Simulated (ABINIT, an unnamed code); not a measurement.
# CaO (P6_3/mmc): Bethe-Salpeter spectra with ABINIT, part 3 of 3

Aim: the absorption spectrum of CaO (P6_3/mmc) with electron-hole interaction, and what each part of the kernel does.

ABINIT 10.8.3 and the unnamed code; LDA and many-body steps on it, plane waves. Known limits of the many-body steps: not at the basis limit; coarse k mesh; bindings not settled in the k mesh.

So far. Step 12 (Empty states on the mesh, 6×6×4 mesh, 32 bands): On this mesh the gap is 3.278 eV.

### 14. Window without empty bands

Level of this step: Bethe-Salpeter equation on LDA with a scissors shift, plane waves, norm-conserving pseudopotentials (ABINIT).

Contents of run.abi:

```
acell 3*1.0 Angstrom
rprim 
  3.991975824494 -0.000000000024 0.000000000000
  -1.995987912227 3.457152475317 0.000000000000
  0.000000000000 0.000000000000 4.784840010000
ntypat 2
znucl 20 8
natom 4
typat 1 1 2 2
xred 
  0.333333333333 0.666666666667 0.750000000000
  0.666666666667 0.333333333333 0.250000000000
  0.333333333333 0.666666666667 0.250000000000
  0.666666666667 0.333333333333 0.750000000000
pp_dirpath "pseudos"
pseudos "Ca.upf, O.upf"
ecut 36
ngkpt 3 3 2
nshiftk 1
shiftk 0 0 0
kptopt 1
chksymbreak 0
istwfk *1
occopt 1
irdwfk 1
optdriver 99
bs_calctype 1
mbpt_sciss 1.504 eV
bs_loband 11
nband 16
bs_exchange_term 1
bs_coulomb_term 11
bs_coupling 0
bs_algorithm 1
bs_freq_mesh 0 8 0.05 eV
zcut 0.15 eV
ecuteps 3.6
ecutwfn 18
inclvkb 2
irdscr 1
indata_prefix "in"
outdata_prefix "out"
tmpdata_prefix "tmp"
```

Command:

```console
OMP_NUM_THREADS=1 mpirun -n 4 abinit run.abi > log
```

Numbers of over 12 decimals in the logs are rounded to 6 here.

Log:

```text
.Version 10.8.3 of ABINIT. v10.8.2 released Aug 2026.

 Symmetries : space group P6_3/m m c (#194); Bravais hP (primitive hexag.)
================================================================================
 Values of the parameters that define the memory need of the present run
     intxc =       0    ionmov =       0      iscf =       7    lmnmax =       6
     lnmax =       6     mgfft =      36  mpssoang =       3    mqgrid =    3001
     natom =       4  nloc_mem =       1    nspden =       1   nspinor =       1
    nsppol =       1      nsym =      24    n1xccc =    2501    ntypat =       2
    occopt =       1   xclevel =       1
-    mband =          16        mffmem =           1         mkmem =           2
       mpw =        1638          nfft =       32400          nkpt =           6
================================================================================
  Rough estimation (10% accuracy) of disk space for files :
================================================================================

--------------------------------------------------------------------------------
------------- Echo of variables that govern the present computation ------------
--------------------------------------------------------------------------------
 -outvars: echo values of preprocessed input variables --------
            acell      1.8897261259E+00  1.8897261259E+00  1.8897261259E+00 Bohr

     bs_algorithm           1
     bs_freq_mesh      0.00000000E+00  2.93994577E-01  1.83746611E-03 Hartree
        bs_loband          11
      chksymbreak           0
             ecut      1.80000000E+01 Hartree
          ecuteps      3.60000000E+00 Hartree
          ecutwfn      1.80000000E+01 Hartree
-          fftalg         312
           irdscr           1
[...]
- 20.00000  10.00000  180309                  znucl, zion, pspdat
12 -1012 2 -1 1724                            pspcod,pspxc,lmax,lloc,mmax
     nproj     2     2     2
  pspatm : epsatm=   12.51424511
         --- l  ekb(1:nproj) -->
[...]
pspatm: atomic psp has been read  and splines computed

- O Generated using ONCVPSP code by D. R. Hamann
-  8.00000   6.00000  201201                  znucl, zion, pspdat
12 -1012 2 -1 926                             pspcod,pspxc,lmax,lloc,mmax
     nproj     2     2     1
  pspatm : epsatm=    6.27558587
         --- l  ekb(1:nproj) -->
             0    6.026028    0.816167
             1   -4.798959   -1.172522
             2   -1.033686
 pspatm: atomic psp has been read  and splines computed

   1.20254918E+03                                ecore*ucvol(ha*bohr**3)
--------------------------------------------------------------------------------

 ==== K-mesh for the wavefunctions ====
 Number of points in the irreducible wedge :     6
 Reduced coordinates and weights :

     1)     0.00000000E+00  0.00000000E+00  0.00000000E+00       0.05556
     2)     3.33333333E-01  0.00000000E+00  0.00000000E+00       0.33333
     3)     3.33333333E-01  3.33333333E-01  0.00000000E+00       0.11111
[...]
Together with 24 symmetry operations and time-reversal symmetry
 yields    18 points in the full Brillouin Zone.

 ==== Q-mesh for the screening function ====
 Number of points in the irreducible wedge :     6
 Reduced coordinates and weights :

[...]
5)     3.33333333E-01  0.00000000E+00  5.00000000E-01       0.33333
     6)     3.33333333E-01  3.33333333E-01  5.00000000E-01       0.11111

 Together with 24 symmetry operations and time-reversal symmetry
 yields    18 points in the full Brillouin Zone.

--- !ERROR
message: |
    BSp%nbnds cannot be smaller than homo
    while BSp%nbnds = 16 and Dtset%nelect =    32.00

--- !ERROR
message: |
    BSp%nbnds cannot be smaller than homo
    while BSp%nbnds = 16 and Dtset%nelect =    32.00

--- from the log ---
BSp%nbnds cannot be smaller than homo
    while BSp%nbnds = 16 and Dtset%nelect =    32.00
```

The run stopped with an error.

The program's words: BSp%nbnds cannot be smaller than homo while BSp%nbnds = 16 and Dtset%nelect =    32.00

The fault put into this input: window without empty bands.

### 15. The runs together

| run | mesh | transitions | broadening (eV) | direct gap (eV) | lowest state (eV) | binding (eV) | mesh cell's term (eV) | tallest peak (eV) | height |
| --- | --- | --- | --- | --- | --- | --- | --- | --- | --- |
| excitons | 3×3×2 | 648 | 0.15 | 4.527 | 3.471 | 1.056 | 1.121 | 4.60 | 5.90 |
| triplet (no exchange term) | 3×3×2 | 324 | 0.15 | 4.527 | 3.463 | 1.064 | 1.121 | - | - |
| beyond Tamm-Dancoff | 3×3×2 | 324 | 0.15 | 4.527 | 3.480 | 1.047 | 1.121 | 4.60 | 5.38 |
| model screening | 3×3×2 | 648 | 0.15 | 4.527 | - | - | 1.139 | 4.60 | 5.44 |
| denser, shifted k mesh (3×3×4) | 3×3×4 | 1728 | 0.15 | 5.003 | - | - | 0.904 | 5.50 | 5.87 |
| denser, shifted k mesh (6×6×4) | 6×6×4 | 6048 | 0.15 | 4.783 | - | - | 0.569 | 5.50 | 7.23 |

### 16. Outcome

| Property | Result |
| --- | --- |
| excitons | lowest state 3.471 eV (not settled in the k mesh) |
| triplet (no exchange term) | lowest state 3.463 eV (not settled in the k mesh) |
| beyond Tamm-Dancoff | lowest state 3.480 eV (not settled in the k mesh) |
| model screening | tallest peak 4.6 eV |
| denser, shifted k mesh (3×3×4) | tallest peak 5.5 eV |
| denser, shifted k mesh (6×6×4) | tallest peak 5.5 eV |

**Reading.** On the 3×3×2 mesh the lowest exciton lies at 3.471 eV, 1.056 eV below the direct gap; one cell of the mesh carries a screened Coulomb term of 1.12 eV by a cubic estimate, rough for this lattice, so this binding is not shown settled. Triplet (no exchange term), against «excitons (3×3×2)»: the lowest state moves by −0.008 eV (keys changed: nband, bs_exchange_term and bs_freq_mesh). Triplets are dark. Beyond Tamm-Dancoff, against «excitons (3×3×2)»: the lowest state moves by +0.009 eV (keys changed: nband, bs_coupling and bs_freq_mesh). Model screening, against «excitons (3×3×2)»: the tallest peak stays (keys changed: bs_coulomb_term, bs_algorithm, irdscr, mdf_epsinf, irdden, bs_haydock_niter and bs_haydock_tol). Denser, shifted k mesh (3×3×4), against «model screening (3×3×2)»: the tallest peak goes from 4.60 eV to 5.50 eV (keys changed: ngkpt, shiftk, kptopt, nband, ecuteps and the band window). Denser, shifted k mesh (6×6×4), against «denser, shifted k mesh (3×3×4)»: the tallest peak stays (keys changed: ngkpt, nband and the band window). For «beyond Tamm-Dancoff» the program prints the energy to 0.01 eV alone, so further digits and smaller shifts mean nothing. A rigid shift treats all transitions alike. In the G0W0 table the openings from the upper filled bands to the empty bands at the same k run from +1.50 to +3.67 eV (median +3.35), where the shift is +1.50 eV, so peaks stand off by such differences. Lines within a few meV of each other can be one level split by numerical noise, or distinct levels. Screening is static and electronic alone, and only transitions inside the band window count. The 3×3×2 mesh is coarse for this cell, which bears on the long-range parts of exchange and screening.

[Paths, hosts, dates, memory and timing lines, banners, echoed tables and standing remarks are left out of the program output.]

[Logs are printed without paths, hosts, clocks, repeated set-up lines and the standing remarks that a program may print on its own settings, such as how far it seeks lower states.]

[Runs of the session that timed out or met a known fault of the program may be left out.]

[Hosts, paths, dates, database ids (printed as entryN), source tags and the programs' standing remarks are cut or masked in the printed files.]

[G0W0 gaps are taken among the corrected bands and points alone; a level outside them can change the order at an edge.]

[Where the unnamed code stands beside ABINIT at settings called matched, ABINIT's density can come from a denser mesh and the files from another edition; pairs whose starting gaps differed by over 0.03 eV were left out, so agreement reads better than it is.]
